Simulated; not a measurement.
# Decaying states in the gap of Mo2SeS3

Wanted: the complex bands of Mo2SeS3 across its gap.

Main program and level: unnamed code; PBE DFT, plane waves, PAW files, in the first sound run; inputs show where later runs differ.

## Step 1: Starting point

Symmetry: P3m1, No. 156, trigonal system. Conventional cell: a = 3.217 Å, b = 3.217 Å, c = 13.092 Å, α = 90.00°, β = 90.00°, γ = 120.00°. Nearest to Mo lie 6 S at 2.41 Å. Mo has 3 S at 2.41 Å and 3 Se at 2.52 Å nearest. Nearest to Se lie 3 Mo at 2.52 Å. S has 3 Mo at 2.41 Å nearest. Nearest to S lie 3 Mo at 2.41 Å. Farther neighbours and most contacts between anions are not listed.

## Step 2: Band edges

The energy window and the wavevectors of the next steps follow from the band edges, so these are searched first, off the mesh as well.

The input, input.yaml:

```yaml
crystal:
  lattice:
    - [3.2172830351, 0.0, 0.0]
    - [-1.6086415176, 2.7862488396, 0.0]
    - [0.0, 0.0, 13.09156565]
  atoms:
    - { symbol: Mo, position: [0.3333333333, 0.6666666667, 0.74771524] }
    - { symbol: Mo, position: [0.0, 0.0, 0.25673034] }
    - { symbol: Se, position: [0.3333333333, 0.6666666667, 0.12666645] }
    - { symbol: S, position: [0.0, 0.0, 0.86544516] }
    - { symbol: S, position: [0.0, 0.0, 0.62991674] }
    - { symbol: S, position: [0.3333333333, 0.6666666667, 0.37352606] }
kpoints:
  mp_grid: { grid: [8, 8, 2] }
  band_path: { path: [VBM, CBM], npoints: 30 }
scf:
  occupations: { method: fixed }
hamiltonian:
  xc: pbe
output:
  eigenvalues: true
```

Launch:

```console
> dft run input.yaml --threads 2 --pin off --max-ram 4096MiB --backend cpu --events-out ev --progress --plain --runs-dir out
```

Numbers of over 12 decimals in the logs are rounded to 6 here.

The log of the run:

```text
Engine: dft, aarch64-unknown-linux-gnu
Pseudopotentials: kind: paw
Pseudopotential: Mo, paw, valence charge 14, recommended cutoff 420 eV (normal), Mo.paw
Pseudopotential: Se, paw, valence charge 16, recommended cutoff 420 eV (normal), Se.paw
Pseudopotential: S, paw, valence charge 6, recommended cutoff 420 eV (normal), S.paw
Functional definition: PBE
  parameter kappa = 0.804
  parameter beta = 0.066725
  exchange = pbe_x(kappa = kappa, mu = beta*pi^2/3)
  correlation = pbe_c(beta = beta)
Crystal: 6 atoms, lattice volume = 117.355 Å³
Basis set: ecut = 420 eV, 2323 PW (Γ)
Bands: 38, of which v1, the nominal top of the filled ones, is band 31 counted from 1 (30 counted from 0)
Symmetry: 6 space group operations
Space group: P3m1 (ITA 156), of the structure as read, at distance tolerance 4.9e-5 Å
k-points: 20 of 128 (time reversal used)
Non-local potential: Mo, projectors of the file, l = 0: 3, l = 1: 2, l = 2: 2, l = 3: 1
Non-local potential: Se, projectors of the file, l = 0: 2, l = 1: 2, l = 2: 3, l = 3: 1
Non-local potential: S, projectors of the file, l = 0: 2, l = 1: 2, l = 2: 2
PAW form: soft (Blöchl's): semilocal exchange-correlation on the pseudo side does not see the compensation charge
PAW one-centre angular grid: Mo, 590 points (default); XC on 64 Gauss nodes
PAW one-centre angular grid: Se, 590 points (default); XC on 64 Gauss nodes
PAW one-centre angular grid: S, 110 points (default); XC on 64 Gauss nodes
Initial density: superposition of atomic densities (neutral atoms: chi_scale 0, normalization atom), corrected by the library's trained network
Initial wavefunctions: pseudopotential atomic-orbital guess
Functional: x = pbe(κ = 0.804, μ = 0.219515), c = pbe(β = 0.066725)
SCF iter   1: F=—  HF=-18092.265063 eV  |F-HF|=—  |Δ(HF+E_count)|=         —  Δρ=5.40e-3  dr2=5.78e-2  ethr=1.77e-3  ⟨swp⟩=5.0  Hψ=2590  notcnv=0  defer=89
preconditioner: auto → Resta (q_TF=auto, 2.453 Å⁻¹)  ε∞=7.9  [insulator: Δε(μ)=1.041 eV  Ē_g=7.803 eV  n_scr=40 (ndim 8)  ℏωp=20.6 eV  f_vac=0.062  ε∞_Penn≈7.9]
SCF iter   2: F=—  HF=-18092.268721 eV  |F-HF|=—  |Δ(HF+E_count)|=   3.66e-3  Δρ=2.97e-3  dr2=5.19e-3  ethr=9.33e-5  ⟨swp⟩=2.0  Hψ=960  notcnv=0  defer=100
SCF iter   3: F=—  HF=-18092.271849 eV  |F-HF|=—  |Δ(HF+E_count)|=   3.13e-3  Δρ=1.46e-3  dr2=1.74e-3  ethr=8.37e-6  ⟨swp⟩=2.5  Hψ=1101  notcnv=0  defer=100
SCF iter   4: F=—  HF=-18092.272855 eV  |F-HF|=—  |Δ(HF+E_count)|=   1.01e-3  Δρ=4.64e-4  dr2=1.01e-3  ethr=2.80e-6  ⟨swp⟩=2.1  Hψ=1105  notcnv=0  defer=99
SCF iter   5: F=—  HF=-18092.272727 eV  |F-HF|=—  |Δ(HF+E_count)|=   1.28e-4  Δρ=1.74e-4  dr2=1.47e-4  ethr=1.62e-6  ⟨swp⟩=2.0  Hψ=909  notcnv=0  defer=67
SCF iter   6: F=—  HF=-18092.272692 eV  |F-HF|=—  |Δ(HF+E_count)|=   3.52e-5  Δρ=9.47e-5  dr2=3.47e-5  ethr=2.37e-7  ⟨swp⟩=2.1  Hψ=969  notcnv=0  defer=41
SCF iter   7: F=—  HF=-18092.272683 eV  |F-HF|=—  |Δ(HF+E_count)|=   8.81e-6  Δρ=4.74e-5  dr2=5.61e-6  ethr=5.59e-8  ⟨swp⟩=2.0  Hψ=1309  notcnv=0  defer=41
SCF iter   8: F=—  HF=-18092.272683 eV  |F-HF|=—  |Δ(HF+E_count)|=   9.54e-8  Δρ=2.24e-5  dr2=9.93e-7  ethr=9.05e-9  ⟨swp⟩=2.0  Hψ=955  notcnv=0  defer=41
SCF iter   9: F=—  HF=-18092.272684 eV  |F-HF|=—  |Δ(HF+E_count)|=   3.27e-7  Δρ=8.32e-6  dr2=1.64e-7  ethr=1.60e-9  ⟨swp⟩=2.0  Hψ=993  notcnv=0  defer=41
SCF iter  10: F=-18092.272684 eV  HF=-18092.272684 eV  |F-HF|=5.04e-9  |Δ(HF+E_count)|=   7.15e-8  Δρ=3.39e-6  dr2=3.15e-8  ethr=1.61e-10  ⟨swp⟩=9.4  Hψ=2547  notcnv=0
SCF 1 converged in 10 iterations: F = -18092.272684 eV  dr2 = 3.15e-8
  greatest PAW one-centre occupation: 1.000 electrons in one spin orbital (limit 2), on the Se atom at site 2 (counted from 0), in its partial waves of l = 2
NSCF: frozen V_eff on 34 k-points
NSCF: frozen V_eff on 34 k-points
[...]
SCF converged after 10 iterations
Free energy (F): -18092.272684 eV
Harris-Foulkes:  -18092.272684 eV  (|F-HF|=5.04e-9)
Internal energy: -18092.272684 eV  (E = F + TS)
E sigma→0 (E₀):  -18092.272684 eV
Fermi energy:    10.301330 eV
--- Per-component energies (eV) ---
  E_band       = -708.936042
  E_kinetic    = 1322.957418
  E_local      = -7789.607472  (includes V_loc(G=0)·N_el)
  E_nonlocal   = -225.343971
  E_hartree    = 3443.279093
  E_xc         = -763.880773
  E_vxc        = -820.412814  (∫ρ·V_xc dr)
  E_paw        = -10114.265675  (= ΣΔE_a)
  E_vpaw       = -83.097582  (= ΣTr[D̂ρ^β])
  E_aug_tail   = -0.000513  (compensation charges beyond the density's cutoff)
  E_ewald      = -3965.410791
  E_smearing   = -0.000000  (= −TS)
  E_closure    = 0.000000  (closes the sum)
  Σ components = -18092.272684   (vs F -18092.272684, Δ=0.00e0)
--- Band table (eV; the first three rows and the last of 20) ---
  k-point 0: bands = [... 27 lower, 8.7721, 8.8540, 9.4695, 10.3013, 12.2788, 12.2788, 12.5738, 12.5738, ... 3 higher]
  k-point 1: bands = [... 27 lower, 8.7720, 8.7720, 9.9183, 10.1622, 12.2783, 12.2783, 12.5748, 12.5748, ... 3 higher]
  k-point 2: bands = [... 27 lower, 8.5051, 9.1435, 9.4641, 9.9675, 12.1027, 12.1392, 12.3322, 12.4896, ... 3 higher]
  k-point 19: bands = [... 27 lower, 7.6641, 7.8761, 9.4110, 9.8205, 11.2875, 11.7449, 12.7559, 12.8094, ... 3 higher]
```

It took 47 s on 2 threads of Arm Neoverse N1, shared host; peak memory 0.37 GiB.

This step gave:

```yaml
free_energy: -18092.2727 eV
fermi_energy: 10.30 eV
gap_on_the_k_mesh: 0.9851 eV
gap_on_path: 0.7960 eV, by band count; negative where bands overlap
direct_gap_on_path: 1.163 eV
edge_places_on_path: 0, 1.302 1/A along the path
```

Electronic bands along the path, in eV, zero at the Fermi level (highest filled level under fixed occupations); v1 is the highest filled band, c1 the lowest empty one:

```tsv
point	v4	v3	v2	v1	c1	c2	c3	c4
VBM	-1.53	-1.45	-0.83	0.00	1.98	1.98	2.27	2.27
halfway	-1.73	-1.47	-1.46	-0.98	1.04	1.55	1.80	1.86
CBM	-2.67	-2.48	-0.76	-0.37	0.80	1.29	2.11	2.75
```

The searched edges give 0.796 eV, under the 0.985 eV of the mesh, which misses an edge.

## Step 3: Complex bands

This step: PBE DFT, plane waves, PAW files; complex bands by layer matching along the plane's normal.

The same crystal is laid in a cell whose first two vectors span the (001) plane (indices of the standard conventional cell, whose axes can be ordered otherwise than in the bulk input). At fixed energy and wavevector in the plane the solver finds all kz, real and complex. A few wavevectors are listed, (0, 0), (-0.3333, 0.3333) and (0.5, 0) in units of the plane's reciprocal vectors; the slowest state needn't be among them.

The input, input.yaml:

```yaml
crystal:
  lattice:
    - [3.2172830351, 0.0, 0.0]
    - [1.6086415176, 2.7862488396, 0.0]
    - [0.0, 0.0, 13.09156565]
  atoms:
    - { symbol: Mo, position: [0.3333333333, 0.3333333333, 0.74771524] }
    - { symbol: Mo, position: [0.0, 0.0, 0.25673034] }
    - { symbol: Se, position: [0.3333333333, 0.3333333333, 0.12666645] }
    - { symbol: S, position: [0.0, 0.0, 0.86544516] }
    - { symbol: S, position: [0.0, 0.0, 0.62991674] }
    - { symbol: S, position: [0.3333333333, 0.3333333333, 0.37352606] }
kpoints:
  mp_grid: { grid: [8, 8, 2] }
scf:
  occupations: { method: fixed }
hamiltonian:
  xc: pbe
output:
  eigenvalues: true
  transmission:
    leads: [[0, 0]]
    kpoints: [[0.0, 0.0], [-0.3333, 0.3333], [0.5, 0.0]]
    e_range: [-1.0, 1.8]
    de: 0.07
```

The log of the run:

```text
[...]
Crystal: 6 atoms, lattice volume = 117.355 Å³
Basis set: ecut = 420 eV, 2323 PW (Γ)
Bands: 38, of which v1, the nominal top of the filled ones, is band 31 counted from 1 (30 counted from 0)
Symmetry: 6 space group operations
[...]
k-points: 20 of 128 (time reversal used)
[...]
SCF iter   1: F=—  HF=-18092.265050 eV  |F-HF|=—  |Δ(HF+E_count)|=         —  Δρ=5.40e-3  dr2=5.78e-2  ethr=1.77e-3  ⟨swp⟩=5.0  Hψ=2591  notcnv=0  defer=89
[...]
SCF iter  10: F=-18092.272684 eV  HF=-18092.272684 eV  |F-HF|=4.96e-9  |Δ(HF+E_count)|=   7.26e-8  Δρ=3.41e-6  dr2=3.18e-8  ethr=1.61e-10  ⟨swp⟩=9.4  Hψ=2527  notcnv=0
SCF 1 converged in 10 iterations: F = -18092.272684 eV  dr2 = 3.18e-8
[...]
transmission: 19 of 57 steps passed
transmission: 38 of 57 steps passed
transmission: 57 of 57 steps passed
SCF converged after 10 iterations
Free energy (F): -18092.272684 eV
[...]
Internal energy: -18092.272684 eV  (E = F + TS)
E sigma→0 (E₀):  -18092.272684 eV
Fermi energy:    10.301330 eV
[...]
--- Band table (eV; the first three rows and the last of 20) ---
  k-point 0: bands = [... 27 lower, 8.7721, 8.8540, 9.4695, 10.3013, 12.2788, 12.2788, 12.5738, 12.5738, ... 3 higher]
  k-point 1: bands = [... 27 lower, 8.7720, 8.7720, 9.9183, 10.1622, 12.2783, 12.2783, 12.5748, 12.5748, ... 3 higher]
  k-point 2: bands = [... 27 lower, 8.5051, 9.1435, 9.4641, 9.9675, 12.1027, 12.1392, 12.3322, 12.4896, ... 3 higher]
  k-point 19: bands = [... 27 lower, 7.6641, 7.8761, 9.4110, 9.8205, 11.2875, 11.7449, 12.7559, 12.8094, ... 3 higher]
--- Transmission ---
  basis      : 85 plane waves across, 19 finite elements along
  points     : 3, as listed
  energies   : 41 from -1.000000 to 1.800000 eV about the Fermi level, 0.070000 eV apart; the leads are filled to 0.492565 eV, and channels, transmission and decay are at 0.470000 eV
  crystal 0  : S3Mo2Se1, at the sites [0, 0], period 13.0916 Å: whole cells are its period
    offset         : up to 0.0000 Å between an atom of the period and one for which it stands
    channels       : 0.000000e0 a spin
    conductance    : none, the energies end too early or step too widely for 300 K: set another output.transmission.e_range or a lower de, or, where they end at an eighth of basis.ecutwfc, a higher one
    slowest decay  : 0.3797 /Å at (0.0000, 0.0000)
```

It took 31 s on 2 threads; peak memory 0.37 GiB; 35 s of CPU time.

Numbers from this step:

```yaml
level_to_which_the_leads_are_filled: 0.4926 eV from the Fermi level
decay_constant_at_the_filling_level_zone_centre: 0.3797 Å⁻¹
decay_constant_at_the_filling_level_slowest_listed_point: 0.3797 Å⁻¹
```

K parallel (0, 0); values up to 1.377 1/Å, a degenerate pair printed once or twice; energies at which all values exceed this have no row. Im kz of the slowest decaying states against energy, zero at the highest filled level on the SCF mesh:

```tsv
energy (eV)	decay 1 (Å⁻¹)	decay 2 (Å⁻¹)	decay 3 (Å⁻¹)	decay 4 (Å⁻¹)
-1.00	0.0631	0.743	1.07	1.13
-0.79	0.767	1.04	1.11	-
-0.58	0.783	1.01	1.10	-
-0.37	0.0243	0.792	0.979	1.08
-0.23	0.0591	0.796	0.957	1.06
-0.02	0.798	0.919	1.04	-
0.19	0.231	0.797	0.877	1.01
0.40	0.344	0.793	0.825	0.987
0.61	0.455	0.752	0.788	0.955
0.82	0.616	0.782	0.917	-
1.03	0.625	0.778	0.869	-
1.17	0.620	0.640	0.787	0.820
1.38	0.634	0.768	-	-
1.59	0.637	0.723	-	-
1.80	0.639	0.657	-	-
```

K parallel (-0.3333, 0.3333); values up to 1.377 1/Å, a degenerate pair printed once or twice; energies at which all values exceed this have no row. The Im kz of the slowest decaying states by energy, zero at the highest filled level on the SCF mesh:

```tsv
energy (eV)	decay 1 (Å⁻¹)	decay 2 (Å⁻¹)	decay 3 (Å⁻¹)	decay 4 (Å⁻¹)
-1.00	0.440	0.441	0.565	1.21
-0.79	0.296	0.451	0.454	1.27
-0.58	0.329	0.460	0.464	1.30
-0.37	0.466	0.472	1.32	-
-0.23	0.309	0.470	0.475	1.33
-0.02	0.365	0.473	0.480	1.35
0.19	0.382	0.474	0.482	1.35
0.40	0.385	0.474	0.481	1.32
0.61	0.379	0.470	0.475	1.25
0.82	0.366	0.464	0.648	0.905
1.03	0.347	0.450	0.488	1.22
1.17	0.332	0.427	0.481	1.21
1.38	0.302	0.471	0.651	0.933
1.59	0.264	0.460	0.468	1.18
1.80	0.211	0.442	0.447	1.22
```

K parallel (0.5, 0); values up to 1.377 1/Å, a degenerate pair printed once or twice; energies at which all values exceed this have no row. Im kz of the slowest decaying states against energy, zero at the highest filled level on the SCF mesh:

```tsv
energy (eV)	decay 1 (Å⁻¹)	decay 2 (Å⁻¹)	decay 3 (Å⁻¹)	decay 4 (Å⁻¹)
-1.00	0.332	0.343	0.560	-
-0.86	0.429	0.544	0.550	-
-0.72	0.476	0.538	0.628	-
-0.58	0.508	0.539	0.667	-
-0.44	0.532	0.539	0.695	-
-0.30	0.537	0.551	0.717	-
-0.16	0.535	0.566	0.735	-
-0.02	0.513	0.549	0.579	0.750
0.12	0.499	0.553	0.590	0.763
0.26	0.488	0.552	0.600	0.775
0.40	0.478	0.547	0.609	0.785
0.54	0.467	0.541	0.619	0.793
0.68	0.456	0.533	0.629	0.801
0.82	0.444	0.524	0.645	0.807
0.96	0.430	0.513	0.674	0.813
1.10	0.415	0.501	0.794	0.817
1.24	0.396	0.487	0.634	0.821
1.38	0.374	0.450	0.472	0.824
1.52	0.345	0.456	0.562	0.826
1.66	0.304	0.437	0.563	0.828
1.80	0.235	0.279	0.416	0.829
```

At +0.47 eV, the grid energy nearest the filling level (the middle of the gap on the SCF mesh), the slowest state at the listed wavevectors decays with κ = 0.380 Å⁻¹, its amplitude falling by e over 2.6 Å. Through 1 nm of this crystal that state's transmission falls by exp(−2 × 0.380 Å⁻¹ × 10 Å) = 5.0e-4.

## Step 4: Decay over the two-dimensional zone

The listed points could miss the slowest state, so one energy near mid-gap is solved on a mesh of 16×16.

Changes to input.yaml since step 3:

```diff
@@ -20,6 +20,2 @@
   eigenvalues: true
-  transmission:
-    leads: [[0, 0]]
-    kpoints: [[0.0, 0.0], [-0.3333, 0.3333], [0.5, 0.0]]
-    e_range: [-1.0, 1.8]
-    de: 0.07
+  transmission: { leads: [[0, 0]], kmesh: [16, 16], e_range: [0.4, 0.41], de: 0.05 }
```

The log of the run:

```text
[...]
Crystal: 6 atoms, lattice volume = 117.355 Å³
Basis set: ecut = 420 eV, 2323 PW (Γ)
Bands: 38, of which v1, the nominal top of the filled ones, is band 31 counted from 1 (30 counted from 0)
Symmetry: 6 space group operations
[...]
k-points: 20 of 128 (time reversal used)
[...]
SCF iter   1: F=—  HF=-18092.265050 eV  |F-HF|=—  |Δ(HF+E_count)|=         —  Δρ=5.40e-3  dr2=5.78e-2  ethr=1.77e-3  ⟨swp⟩=5.0  Hψ=2591  notcnv=0  defer=89
[...]
SCF iter  10: F=-18092.272684 eV  HF=-18092.272684 eV  |F-HF|=4.96e-9  |Δ(HF+E_count)|=   7.26e-8  Δρ=3.41e-6  dr2=3.18e-8  ethr=1.61e-10  ⟨swp⟩=9.4  Hψ=2527  notcnv=0
SCF 1 converged in 10 iterations: F = -18092.272684 eV  dr2 = 3.18e-8
[...]
transmission: 57 of 570 steps passed
transmission: 114 of 570 steps passed
[...]
transmission: 570 of 570 steps passed
SCF converged after 10 iterations
Free energy (F): -18092.272684 eV
[...]
Internal energy: -18092.272684 eV  (E = F + TS)
E sigma→0 (E₀):  -18092.272684 eV
Fermi energy:    10.301330 eV
[...]
--- Band table (eV; the first three rows and the last of 20) ---
  k-point 0: bands = [... 27 lower, 8.7721, 8.8540, 9.4695, 10.3013, 12.2788, 12.2788, 12.5738, 12.5738, ... 3 higher]
  k-point 1: bands = [... 27 lower, 8.7720, 8.7720, 9.9183, 10.1622, 12.2783, 12.2783, 12.5748, 12.5748, ... 3 higher]
  k-point 2: bands = [... 27 lower, 8.5051, 9.1435, 9.4641, 9.9675, 12.1027, 12.1392, 12.3322, 12.4896, ... 3 higher]
  k-point 19: bands = [... 27 lower, 7.6641, 7.8761, 9.4110, 9.8205, 11.2875, 11.7449, 12.7559, 12.8094, ... 3 higher]
--- Transmission ---
  basis      : 85 plane waves across, 19 finite elements along
  points     : 30, standing for a mesh of 16 x 16
  energies   : 1 from 0.400000 to 0.400000 eV about the Fermi level; the leads are filled to 0.492565 eV, and channels, transmission and decay are at 0.400000 eV
  crystal 0  : S3Mo2Se1, at the sites [0, 0], period 13.0916 Å: whole cells are its period
[...]
channels       : 0.000000e0 a spin
    conductance    : none, crystal 0 has no channel at the energies, or these end too early or step too widely for 300 K: set another output.transmission.e_range or a lower de, or, where they end at an eighth of basis.ecutwfc, a higher one
    slowest decay  : 0.2686 /Å at (0.3125, 0.1250)
```

Elapsed: 25 s, on 2 threads; peak memory 0.42 GiB; 37 s of CPU time.

This step gave:

```yaml
least_decay_constant_on_the_mesh: 0.2686 Å⁻¹
```

Slowest decay constant (1/Å; 0 where a channel is open) over k1 and k2. At 0.4000 eV from the Fermi level.

Ten even steps from '_' (0.269) to '@' (0.552):
```
####********######++--....--++##
****++==++****++++::______::++++
==**====**==--::::________::::--
--**++**--..__________________..
==****==..______..::::..______..
**##**--______::%%@@%%::______--
####++::____::@@%%%%@@::____::++
####++::__..%%%%::%%%%..__::++##
##++::____::@@%%%%@@::____::++##
**--______::%%@@%%::______--**##
==..______..::::..______..==****
--..__________________..--**++**
==--::::________::::--==**====**
**++++::______::++++****++==++**
####++--....--++######********##
####**==--==**######**==--==**##
```
Columns: k1 (b1) from -0.5 to 0.438; rows upwards: k2 (b2) from -0.5 to 0.438.

The least value on the mesh is 0.269 Å⁻¹ at +0.40 eV. At that energy the listed points give about 0.344 Å⁻¹ by interpolation, so they missed the slowest state.

## Step 5: Band edges at another level

Against step 2, at the same geometry, the functional changes.

Total energies of two functionals don't compare.

This step: PBEsol DFT, plane waves, PAW files.

The edges again with PBEsol, at the same atoms.

The input, input.yaml:

```yaml
crystal:
  lattice:
    - [3.2172830351, 0.0, 0.0]
    - [-1.6086415176, 2.7862488396, 0.0]
    - [0.0, 0.0, 13.09156565]
  atoms:
    - { symbol: Mo, position: [0.3333333333, 0.6666666667, 0.74771524] }
    - { symbol: Mo, position: [0.0, 0.0, 0.25673034] }
    - { symbol: Se, position: [0.3333333333, 0.6666666667, 0.12666645] }
    - { symbol: S, position: [0.0, 0.0, 0.86544516] }
    - { symbol: S, position: [0.0, 0.0, 0.62991674] }
    - { symbol: S, position: [0.3333333333, 0.6666666667, 0.37352606] }
kpoints:
  mp_grid: { grid: [8, 8, 2] }
  band_path: { path: [VBM, CBM], npoints: 30 }
scf:
  occupations: { method: fixed }
hamiltonian:
  xc: pbesol
output:
  eigenvalues: true
```

The log of the run:

```text
[...]
Crystal: 6 atoms, lattice volume = 117.355 Å³
Basis set: ecut = 420 eV, 2323 PW (Γ)
Bands: 38, of which v1, the nominal top of the filled ones, is band 31 counted from 1 (30 counted from 0)
Symmetry: 6 space group operations
[...]
k-points: 20 of 128 (time reversal used)
[...]
SCF iter   1: F=—  HF=-17879.198075 eV  |F-HF|=—  |Δ(HF+E_count)|=         —  Δρ=6.76e-3  dr2=1.17e-1  ethr=1.77e-3  ⟨swp⟩=5.0  Hψ=2588  notcnv=0  defer=90
[...]
SCF iter  10: F=-17879.192329 eV  HF=-17879.192329 eV  |F-HF|=4.17e-8  |Δ(HF+E_count)|=   2.79e-8  Δρ=5.04e-6  dr2=6.48e-8  ethr=1.61e-10  ⟨swp⟩=2.2  Hψ=1445  notcnv=0
SCF 1 converged in 10 iterations: F = -17879.192329 eV  dr2 = 6.48e-8
[...]
NSCF: frozen V_eff on 34 k-points
[...]
SCF converged after 10 iterations
Free energy (F): -17879.192329 eV
[...]
Internal energy: -17879.192329 eV  (E = F + TS)
E sigma→0 (E₀):  -17879.192329 eV
Fermi energy:    10.206746 eV
[...]
--- Band table (eV; the first three rows and the last of 20) ---
  k-point 0: bands = [... 27 lower, 8.6633, 8.7631, 9.3504, 10.2067, 12.1896, 12.1896, 12.5009, 12.5009, ... 3 higher]
  k-point 1: bands = [... 27 lower, 8.6631, 8.6631, 9.8178, 10.0654, 12.1891, 12.1891, 12.5017, 12.5017, ... 3 higher]
  k-point 2: bands = [... 27 lower, 8.4029, 9.0470, 9.3594, 9.8689, 11.9983, 12.0383, 12.2545, 12.3751, ... 3 higher]
  k-point 19: bands = [... 27 lower, 7.5862, 7.7802, 9.3104, 9.7034, 11.1919, 11.6340, 12.6315, 12.6861, ... 3 higher]
```

Wall time 52 s (2 threads); peak memory 0.37 GiB; 88 s of CPU time.

Numbers from this step:

```
free energy        : -17879.1923 eV
Fermi energy       : 10.21 eV
gap on the k-mesh  : 0.9841 eV
gap on path        : 0.7916 eV, by band count; negative where bands overlap
direct gap on path : 1.179 eV
```

Electronic bands along the path, in eV, zero at the Fermi level (highest filled level under fixed occupations); v1 is the highest filled band, c1 the lowest empty one:

```tsv
point	v4	v3	v2	v1	c1	c2	c3	c4
VBM	-1.54	-1.44	-0.86	0.00	1.98	1.98	2.29	2.29
halfway	-1.72	-1.48	-1.46	-0.99	1.01	1.54	1.79	1.83
CBM	-2.65	-2.48	-0.77	-0.39	0.79	1.27	2.06	2.75
```

The searched edges give 0.792 eV, under the 0.984 eV of the mesh, which misses an edge.

[end of part 1 of 2]

[Logs are printed without paths, hosts, clocks, repeated set-up lines and the standing remarks that a program may print on its own settings, such as how far it seeks lower states.]

[Hosts, paths, dates, database ids (printed as entryN), source tags and the programs' standing remarks are cut or masked in the printed files.]
